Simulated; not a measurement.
# Rb2S3 (Cmc2_1) (80 atoms) under strain, part 3 of 3

Aim: relax Rb2S3 (Cmc2_1) (80 atoms), then change its volume and shape to read moduli from the stress.

Kohn-Sham DFT, RPBE, PAW (set soft_2), plane waves.

The cell: 32 Rb and 48 S. Sampling is at Γ alone.

So far. Step 8 (Volume +6 %): The relaxation converged after 4 steps, 0.359 eV below its start, with a largest force component of 0.0096 eV/Å. Step 8 (Volume +6 %): Volume +6 %: the energy stands 0.267 eV above that of the reference, at a pressure of -0.469 GPa.

### 9. Volume -10 %

The relaxed cell is scaled to another volume.

Input and log are left out; they have the form of those shown for this kind of step.

Wall time 47 s (4 threads of Intel Xeon Platinum 8488C (Sapphire Rapids), shared host); peak memory 2.9 GiB; 3 min of CPU time.

The relaxation converged after 3 steps, 1.19 eV below its start, with a largest force component of 0.0056 eV/Å.

Volume -10 %: the energy stands 1.07 eV above that of the reference, at a pressure of 1.32 GPa.

### 10. Stretched by 1 % along x

The relaxed cell is strained along x alone, which gives the stiffness along x and its coupling to y and z.

The input, input.yaml:

```yaml
crystal:
  lattice:
    - [15.85721, 0.00206, 0.00146]
    - [0.00144, 10.92166, 0.00024]
    - [0.00153, 0.00037, 16.85307]
  atoms:
    [... the 80 atom lines of step 4 ...]
kpoints:
  mp_grid: { grid: [1, 1, 1] }
hamiltonian:
  xc: rpbe
scf:
  occupations: { method: gaussian, width: 0.05 }
output:
  forces: true
  eigenvalues: true
  stress: true
relax:
  f_tol: 0.05
  max_steps: 70
```

Run with:

```sh
$ dft run input.yaml --threads 4 --pin off --max-ram 8192MiB --backend cpu --events-out ev --progress --plain --runs-dir out
```

Numbers of over 12 decimals in the logs are rounded to 6 here.

The program printed:

```text
[...]
Crystal: 80 atoms, lattice volume = 2918.734 Å³
Basis set: ecut = 420 eV, 57069 PW (Γ), exchange–correlation on 216×150×240 points (8 copies of the dense FFT grid, shifted against one another)
Bands: 368, of which v1, the nominal top of the filled ones, is band 288 counted from 1 (287 counted from 0)
Symmetry: 1 space group operations
[...]
k-points: 1
[...]
SCF iter   1: F=—  HF=-148301.965269 eV  |F-HF|=—  |Δ(HF+E_count)|=         —  Δρ=2.84e-3  dr2=3.85e-1  ethr=1.77e-3  ⟨swp⟩=6.0  Hψ=1599  notcnv=0  defer=40
[...]
SCF iter   6: F=-148301.951897 eV  HF=-148301.951887 eV  |F-HF|=9.55e-6  |Δ(HF+E_count)|=   4.16e-5  Δρ=7.85e-6  dr2=2.66e-6  ethr=1.09e-8  ⟨swp⟩=21.0  Hψ=2510  notcnv=0
SCF 1 converged in 6 iterations: F = -148301.951897 eV  dr2 = 2.66e-6
[...]
relax step   1: F+E_penalty+E_count = -148301.95189670 eV  Δ(F+E_penalty+E_count) = +0.000e0 eV  max|allowed force component| = 1.766e-1 eV/Å  Δτ_max = 0.0000 Å  (6 SCF iters, dr2 threshold 6.25e-5 eV, accepted)
[...]
relax step   2: F+E_penalty+E_count = -148301.99239289 eV  Δ(F+E_penalty+E_count) = -4.050e-2 eV  max|allowed force component| = 7.854e-2 eV/Å  Δτ_max = 0.0157 Å  (7 SCF iters, accepted)
[...]
relax step   3: F+E_penalty+E_count = -148302.00005547 eV  Δ(F+E_penalty+E_count) = -7.663e-3 eV  max|allowed force component| = 2.254e-3 eV/Å  Δτ_max = 0.0208 Å  (7 SCF iters, accepted)
SCF converged after 7 iterations
Free energy (F): -148302.000055 eV
[...]
Internal energy: -148302.000055 eV  (E = F + TS)
E sigma→0 (E₀):  -148302.000055 eV
Fermi energy:    4.062440 eV
[...]
--- Forces (eV/Å), atoms counted from 1 ---
  atom   1  Rb    -0.00010754    -0.00160343     0.00056466
  atom   2  Rb    -0.00006405     0.00113020     0.00061210
  atom   3  Rb     0.00007589    -0.00155209     0.00058079
  atom   4  Rb     0.00017755     0.00114270     0.00074827
  atom   5  Rb     0.00040281    -0.00044659    -0.00103718
  atom   6  Rb    -0.00024168     0.00045062    -0.00139304
  atom   7  Rb    -0.00005612    -0.00033377    -0.00127353
  atom   8  Rb     0.00029902     0.00066920    -0.00139778
  atom   9  S     -0.00081884    -0.00183623    -0.00070276
  atom  10  S      0.00064151     0.00115191    -0.00032300
  atom  11  S     -0.00056098     0.00212249     0.00021143
  atom  12  S      0.00115500    -0.00152819     0.00005128
  atom  13  S     -0.00061751    -0.00166410    -0.00043609
  atom  14  S      0.00011711     0.00198659    -0.00077288
[...]
atom  79  S     -0.00053524    -0.00073538     0.00063526
  atom  80  S      0.00020931     0.00041433     0.00074749
  max |Σ_I F_I| component: 2.96e-4 eV/Å
--- Stress (GPa, compression-positive) ---
       -0.208109      -0.001140      -0.000692
       -0.001140      -0.067664      -0.000325
       -0.000692      -0.000325      -0.025183
  P = ⅓ Tr σ = -0.1003 GPa (-1.003 kbar)
--- Band table (eV) ---
[...]
--- Relaxed structure (3 steps of the walk, 3 accepted, 0 SCFs on fresh bases) ---
  F+E_penalty+E_count = -148302.00005547 eV   max|allowed force component| = 2.254e-3 eV/Å
  atoms:
    - { symbol: Rb, position: [0.250431, 0.919189, 0.153142] }
    - { symbol: Rb, position: [0.250487, 0.082265, 0.403120] }
    - { symbol: Rb, position: [0.000420319, 0.419170, 0.153194] }
    - { symbol: Rb, position: [0.000385237, 0.582305, 0.403147] }
[...]
- { symbol: S, position: [0.500333, 0.803334, 0.756471] }
```

The job ended after 53 s (4 threads of Intel Xeon Platinum 8488C (Sapphire Rapids), shared host; peak memory 3.2 GiB; 3.3 min of CPU time).

The relaxation converged after 3 steps, 0.0482 eV below its start, with a largest force component of 0.0023 eV/Å.

Stretched by 1 % along x: the energy stands 0.0182 eV above that of the reference, at a pressure of -0.100 GPa.

### 11. Pressure against volume

Atoms are relaxed at each volume, in the scaled cell.

```
volume change (%)  volume (Å³/atom)  energy change (meV/atom)  pressure (GPa)  largest move on relaxing (Å)  bonds  gap (eV)
              -10            32.511                     13.37            1.32                          0.10    256                1.41
               -6            33.956                      4.43            0.70                          0.06    256                1.41
               -3            35.039                      1.04            0.32                          0.03    256                1.42
               +0            36.123                      0.00           -0.01                             -    256                1.41
               +3            37.207                      0.85           -0.26                          0.05    256                1.42
               +6            38.290                      3.34           -0.47                          0.10    256                1.43
```

### 12. Uniaxial strain and shear

Stress (GPa, compression positive) less that of the relaxed cell, atoms relaxed:

```
                  strain      xx      yy      zz     xy  energy change (meV/atom)
stretched by 1 % along x  -0.178  -0.052  -0.039  0.000                      0.23
```

### 13. What came out

The bulk modulus, from the slope of pressure against ln V over the three points nearest the relaxed volume, is 9.64 GPa; a quadratic over all points gives a pressure derivative of about 5.8. The gap goes from 1.41 eV at the smallest volume to 1.43 eV at the largest, not monotonically (lowest 1.41, highest 1.43 eV), on the run's k-points.

Caveats: Strains are finite and relaxations stop at the force tolerance of the input, which can leave moduli too stiff; they are those of a static cell at zero temperature. Volumes are changed with the cell's shape held, so in an anisotropic solid the modulus lies over the one under free hydrostatic load. The program notes that the SCF threshold of the relaxations is loose for the stress.

The DFT runs together took 7 min of wall time.

[Logs are printed without paths, hosts, clocks, repeated set-up lines and the standing remarks that a program may print on its own settings, such as how far it seeks lower states.]

[Hosts, paths, dates, database ids (printed as entryN), source tags and the programs' standing remarks are cut or masked in the printed files.]
